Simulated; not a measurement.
# How well the gap of Sn2SbS2I3 (Cmcm) can be computed, part 2 of 2

The study climbs from cheap functionals to G0W0 on Sn2SbS2I3 (Cmcm) and then asks what each convergence step is worth.

Density functionals, hybrids, G0W0, plane waves, PAW. Known limits of the many-body steps: not at the basis limit; no spin-orbit coupling.

So far. Step 4 (HSE06): The gap stands +0.59 eV against LDA. Step 5 (G0W0, 4×4×2 mesh, 671 empty bands, screening to 70 eV …): The gap on the mesh goes from 0.56 eV to 1.05 eV, a correction of +0.49 eV. Between the two edge states, bare exchange in place of the xc potential would open the gap by 4.88 eV, and correlation takes back 4.40 eV.

## Step 6: G0W0, 4×4×2 mesh, 1506 empty bands, screening to 120 eV, hard PAW files

Level of this step: G0W0 on LDA, plane waves, PAW.

Another rung: the empty bands reach about as high as the screening cutoff, so the two stay in balance.

input.yaml

```yaml
crystal:
  lattice:
    - [2.174357, -7.232554, 0.0]
    - [2.174357, 7.232554, 0.0]
    - [0.0, 0.0, 16.047896]
  atoms:
    - { symbol: Sn, position: [0.866762, 0.133238, 0.479299] }
    - { symbol: Sn, position: [0.133238, 0.866762, 0.979299] }
    - { symbol: Sn, position: [0.133238, 0.866762, 0.520701] }
    - { symbol: Sn, position: [0.866762, 0.133238, 0.020701] }
    - { symbol: Sb, position: [0.795872, 0.204128, 0.75] }
    - { symbol: Sb, position: [0.204128, 0.795872, 0.25] }
    - { symbol: S, position: [0.271246, 0.728754, 0.085388] }
    - { symbol: S, position: [0.271246, 0.728754, 0.414612] }
    - { symbol: S, position: [0.728754, 0.271246, 0.585388] }
    - { symbol: S, position: [0.728754, 0.271246, 0.914612] }
    - { symbol: I, position: [0.567315, 0.432685, 0.132419] }
    - { symbol: I, position: [0.432685, 0.567315, 0.632419] }
    - { symbol: I, position: [0.850178, 0.149822, 0.25] }
    - { symbol: I, position: [0.432685, 0.567315, 0.867581] }
    - { symbol: I, position: [0.567315, 0.432685, 0.367581] }
    - { symbol: I, position: [0.149822, 0.850178, 0.75] }
kpoints:
  mp_grid: { grid: [4, 4, 2] }
hamiltonian:
  xc: lda
  pseudopotentials: { kind: paw, source: dft }
scf:
  occupations: { method: fixed }
gw:
  n_empty_bands: 1506
  ecut_chi: 120.0
  qp_bands: [v4, c4]
  qp_kpoints: band_edges
  screening: { model: contour_deformation }
```

Run with:

```
$ dft run input.yaml --threads 16 --pin off --max-ram 82944MiB --backend cuda --events-out ev --progress --plain --runs-dir out --devices 1 --max-vram 78GiB
```

Numbers of over 12 decimals in the logs are rounded to 6 here.

The log of the run:

```text
GPUs: using 1 of 1 available (devices: 1).
[...]
Crystal: 16 atoms, lattice volume = 504.743 Å³
Basis set: ecut = 640 eV, 18479 PW (Γ)
Bands: 154, of which v1, the nominal top of the filled ones, is band 128 counted from 1 (127 counted from 0)
Symmetry: 8 space group operations
[...]
k-points: 14 of 32
[...]
SCF iter   1: F=—  HF=-104185.418735 eV  |F-HF|=—  |Δ(HF+E_count)|=         —  Δρ=4.65e-2  dr2=4.72e1  ethr=3.10e-3  ⟨swp⟩=5.2  Hψ=6699  notcnv=0  defer=303
[...]
SCF iter   6: F=—  HF=-104174.805775 eV  |F-HF|=—  |Δ(HF+E_count)|=   2.84e-4  Δρ=1.95e-4  dr2=2.42e-4  ethr=1.02e-6  ⟨swp⟩=2.0  Hψ=2784  notcnv=0  defer=336
[...]
SCF iter   8: F=—  HF=-104174.805786 eV  |F-HF|=—  |Δ(HF+E_count)|=   2.11e-7  Δρ=1.83e-5  dr2=2.96e-6  ethr=8.51e-9  ⟨swp⟩=2.0  Hψ=3598  notcnv=0  defer=294
SCF iter   9: F=—  HF=-104174.805786 eV  |F-HF|=—  |Δ(HF+E_count)|=   2.59e-7  Δρ=4.54e-6  dr2=1.35e-7  ethr=1.16e-9  ⟨swp⟩=2.0  Hψ=3598  notcnv=0  defer=294
[...]
SCF 1 converged in 10 iterations: F = -104174.805786 eV  dr2 = 1.09e-8
[...]
SCF converged after 10 iterations
[...]
4   132      9.0085    -9.9641    -3.7062   -13.9604  0.7334     9.3015     9.2985  root
     5   125      6.5124   -16.2454     1.4599   -14.4784  0.7241     6.2021     6.2054  root *
     5   126      6.5124   -16.2454     1.4599   -14.4784  0.7241     6.2021     6.2054  root *
     5   127      6.7995   -16.8131     1.5089   -15.0084  0.7266     6.5012     6.5037  root *
     5   128      6.7995   -16.8131     1.5089   -15.0084  0.7266     6.5012     6.5037  root *
     5   129      8.7524    -9.5162    -3.6464   -13.4666  0.7427     9.0591     9.0564  root *
     5   130      8.7524    -9.5162    -3.6464   -13.4666  0.7427     9.0591     9.0564  root *
     5   131      8.8790    -9.9809    -3.5831   -13.8459  0.7387     9.1632     9.1608  root *
     5   132      8.8790    -9.9809    -3.5831   -13.8459  0.7387     9.1632     9.1608  root *
     8   125      6.4198   -16.7758     1.6210   -14.8795  0.7187     6.1425     6.1445  root
     8   126      6.6682   -16.2974     1.2400   -14.8249  0.7246     6.4337     6.4357  root
     8   127      6.7164   -16.9099     1.6293   -14.9652  0.7231     6.3975     6.4010  root
     8   128      6.8857   -16.4325     1.3102   -14.8222  0.7303     6.5829     6.5856  root
     8   129      8.5782    -9.9885    -3.5149   -13.7929  0.7426     8.8701     8.8677  root
     8   130      8.8283   -10.2641    -3.6173   -14.1677  0.7329     9.1172     9.1146  root
     8   131      8.8979   -10.2096    -3.7158   -14.2347  0.7340     9.2104     9.2072  root
     8   132      9.0304   -10.4233    -3.7440   -14.4686  0.7271     9.3349     9.3316  root
     9   125      6.4921   -16.5832     1.6629   -14.6106  0.7182     6.1796     6.1824  root
     9   126      6.4921   -16.5832     1.6629   -14.6106  0.7182     6.1796     6.1824  root
     9   127      6.8605   -16.4777     1.3097   -14.8783  0.7296     6.5682     6.5708  root
     9   128      6.8605   -16.4777     1.3097   -14.8783  0.7296     6.5682     6.5708  root
     9   129      8.7015   -10.1890    -3.5427   -14.0133  0.7377     8.9854     8.9831  root
     9   130      8.7015   -10.1890    -3.5427   -14.0133  0.7377     8.9854     8.9831  root
     9   131      8.9476   -10.2126    -3.7199   -14.2429  0.7334     9.2612     9.2579  root
     9   132      8.9476   -10.2126    -3.7199   -14.2429  0.7334     9.2612     9.2579  root
    10   125      6.6406   -16.6097     1.2106   -15.1702  0.7263     6.4101     6.4116  root
    10   126      6.8528   -16.9634     1.3608   -15.2737  0.7336     6.5209     6.5240  root
    10   127      6.9432   -16.1896     1.2313   -14.7067  0.7269     6.6891     6.6915  root
    10   128      7.2099   -16.5518     1.1725   -15.1273  0.7309     6.9563     6.9580  root
    10   129      8.1429   -10.2739    -3.2801   -13.8376  0.7502     8.4283     8.4266  root
    10   130      8.2895    -9.7459    -3.3763   -13.3976  0.7487     8.5667     8.5650  root
    10   131      8.4607   -10.2374    -3.5174   -14.0421  0.7375     8.7503     8.7480  root
[...]
13   125      6.7581   -16.7952     1.3141   -15.2034  0.7285     6.4781     6.4803  root
    13   126      6.7581   -16.7952     1.3141   -15.2034  0.7285     6.4781     6.4803  root
    13   127      7.1224   -16.4850     1.2284   -14.9827  0.7304     6.8463     6.8485  root
    13   128      7.1224   -16.4850     1.2284   -14.9827  0.7304     6.8463     6.8485  root
    13   129      7.9689    -9.4366    -3.3520   -13.0880  0.7572     8.2700     8.2683  root
    13   130      7.9689    -9.4366    -3.3520   -13.0880  0.7572     8.2700     8.2683  root
    13   131      8.3921    -9.9871    -3.5458   -13.8237  0.7394     8.6851     8.6829  root
    13   132      8.3921    -9.9871    -3.5458   -13.8237  0.7394     8.6851     8.6829  root
```

Wall time 5.1 min (1 × NVIDIA GB200 (shared by 2 runs) with 16 threads of Arm Neoverse V2, shared host); peak memory 15 GiB; 11 min of CPU time.

Numbers from this step:

- bands summed: 1634
- RPA ε∞ on this mesh (eigenvalues): 9.374, 13.08, 13.11
- plane waves in the screening matrix: 1511
- q-points in the mesh: 32
- G0W0 gap on the mesh: 1.106 eV
- k of the valence top: -0.5, -0.5, 0
- k of the conduction bottom: -0.5, -0.5, 0
- starting gap on the mesh: 0.5611 eV
- Z at the valence top: 0.7323
- Z at the conduction bottom: 0.7586
- least direct G0W0 gap on the computed points: 1.106 eV

Against the run with 4×4×2 mesh, 671 empty bands, screening to 70 eV, hard PAW files, the gap moves by +0.06 eV.

Limits: finite bands, cutoff and mesh; no spin-orbit coupling. v1 is the top filled band, c1 the lowest empty one. Levels before and after the correction, in eV, zero at the valence-band top of each column:

```
           conduction bottom  valence top
Kohn-Sham               0.56         0.00
     G0W0               1.11         0.00
```

```
                      level  occupation  energy (eV)
Kohn-Sham  (-0.5 -0.5 0) v4           2       -0.543
Kohn-Sham  (-0.5 -0.5 0) v3           2       -0.450
Kohn-Sham  (-0.5 -0.5 0) v2           2       -0.362
Kohn-Sham  (-0.5 -0.5 0) v1           2        0.000
Kohn-Sham  (-0.5 -0.5 0) c1           0        0.561
Kohn-Sham  (-0.5 -0.5 0) c2           0        1.027
Kohn-Sham  (-0.5 -0.5 0) c3           0        1.055
Kohn-Sham  (-0.5 -0.5 0) c4           0        1.224
     G0W0  (-0.5 -0.5 0) v4           2       -0.535
     G0W0  (-0.5 -0.5 0) v3           2       -0.496
     G0W0  (-0.5 -0.5 0) v2           2       -0.362
     G0W0  (-0.5 -0.5 0) v1           2        0.000
     G0W0  (-0.5 -0.5 0) c1           0        1.106
     G0W0  (-0.5 -0.5 0) c2           0        1.583
     G0W0  (-0.5 -0.5 0) c3           0        1.605
     G0W0  (-0.5 -0.5 0) c4           0        1.776
```

How the two edges are built up, in eV (the quasiparticle level is the starting level plus Σx plus Σc less Vxc):

```
       run               edge  start      Σx     Σc     Vxc     Z    QP
 799 bands        valence top   7.26  -16.53   1.42  -15.12  0.74  7.27
 799 bands  conduction bottom   7.82   -9.45  -2.98  -12.92  0.76  8.32
1634 bands        valence top   7.26  -16.53   1.15  -15.12  0.73  7.00
1634 bands  conduction bottom   7.82   -9.45  -3.19  -12.92  0.76  8.10
```

## Step 7: G0W0@LDA, 6×6×2 mesh, 671 empty bands, screening to 70 eV, hard PAW files

A second mesh at equal bands and cutoff isolates the sampling error. Bands and cutoff differ from the step before, so it is read against an earlier run that matches them.

input.yaml, as its differences from that of step 6:

```diff
@@ -23,3 +23,3 @@
 kpoints:
-  mp_grid: { grid: [4, 4, 2] }
+  mp_grid: { grid: [6, 6, 2] }
 hamiltonian:
@@ -30,4 +30,4 @@
 gw:
-  n_empty_bands: 1506
-  ecut_chi: 120.0
+  n_empty_bands: 671
+  ecut_chi: 70.0
   qp_bands: [v4, c4]
```

The log of the run:

```text
GPUs: using 1 of 1 available (devices: 1).
[...]
Crystal: 16 atoms, lattice volume = 504.743 Å³
Basis set: ecut = 640 eV, 18479 PW (Γ)
Bands: 154, of which v1, the nominal top of the filled ones, is band 128 counted from 1 (127 counted from 0)
Symmetry: 8 space group operations
[...]
k-points: 26 of 72
[...]
17   130      8.3584   -10.4708    -3.0721   -14.0664  0.7493     8.8893     8.8820  root
    17   131      8.5883   -10.3871    -3.3041   -14.2256  0.7362     9.1327     9.1227  root
[...]
25   129      7.9692    -9.4715    -3.0949   -13.0873  0.7612     8.4956     8.4901  root
    25   130      7.9692    -9.4715    -3.0949   -13.0873  0.7612     8.4956     8.4901  root
    25   131      8.3929   -10.0465    -3.2520   -13.8230  0.7421     8.9256     8.9175  root
    25   132      8.3929   -10.0465    -3.2520   -13.8230  0.7421     8.9256     8.9175  root
[key lines of the parts left out:]
SCF converged after 10 iterations
```

Elapsed: 8.3 min, on 1 × NVIDIA GB200 (shared by 2 runs) with 16 threads; peak memory 11 GiB.

This step gave:

* bands summed: 799
* RPA ε∞ on this mesh (eigenvalues): 9.012, 13.04, 13.07
* plane waves in the screening matrix: 647
* G0W0 gap on the mesh: 1.051 eV
* k of the valence top: -0.5, -0.5, 0
* k of the conduction bottom: -0.5, -0.5, 0
* starting gap on the mesh: 0.5612 eV
* least direct G0W0 gap on the computed points: 1.051 eV

Against the run with 4×4×2 mesh, 671 empty bands, screening to 70 eV, hard PAW files, the gap moves by +0.005 eV.

## Step 8: The ladder

Times are wall times on 1 × NVIDIA GB200 (shared by 2 runs) with 16 threads of Arm Neoverse V2, shared host, good to a factor of about two. G0W0 rows are gaps on the mesh, lowered by the amount that the mesh misses the start's edges, a rough step that assumes the same correction there.

```
                                      level  gap (eV)  least direct gap (eV)     time
                                        LDA      0.56                   0.56    5.9 s
                                    LDA+SOC      0.45                   0.45     15 s
                                      HSE06      1.15                   1.15     51 s
       G0W0@LDA (671 empty bands, hard PAW)      1.05                      -  2.6 min
      G0W0@LDA (1506 empty bands, hard PAW)      1.11                      -  5.1 min
G0W0@LDA (671 empty bands, 6×6×2, hard PAW)      1.05                      -  8.3 min
```

## Step 9: Adding up the best estimate

```
                                                                   term      eV  running total (eV)
                                             G0W0 on the mesh, top rung   1.106               1.106
to the limit, by a line in one over the bands through the two top rungs  +0.058               1.164
                                      shift on 6×6×2 less that on 4×4×2  +0.005               1.169
                                            spin-orbit change, from LDA  −0.114               1.054
```

## Step 10: Outcome

| Property | Result |
| --- | --- |
| LDA gap | 0.56 eV, direct |
| HSE06 | 1.15 eV |
| G0W0, top rung on the mesh | 1.11 eV |
| best estimate, G0W0@LDA with spin-orbit change | 1.05 eV |
| GW settings of the top rung | 4×4×2 mesh, 1506 empty bands, screening to 120 eV, hard PAW files |
| known limits | one-shot GW, static lattice |

What this shows: The best estimate for G0W0@LDA is 1.05 eV, direct on the mesh, against 0.45 eV at the start (both with spin-orbit coupling). The limit rests on the two highest rungs, unchecked by another pair. Among the functionals HSE06 comes nearest: −0.02 eV from the estimate without its spin-orbit term (1.17 eV). All runs took 17 min, 93 % of it in G0W0.

[Paths, hosts, dates, memory and timing lines, banners, echoed tables and standing remarks are left out of the program output.]

[Logs are printed without paths, hosts, clocks, repeated set-up lines and the standing remarks that a program may print on its own settings, such as how far it seeks lower states.]

[Runs of the session that timed out or met a known fault of the program may be left out.]

[Cells called generated may have been cut or substituted from an entry of the Crystallography Open Database or the Materials Project.]

[Hosts, paths, dates, database ids (printed as entryN), source tags and the programs' standing remarks are cut or masked in the printed files.]
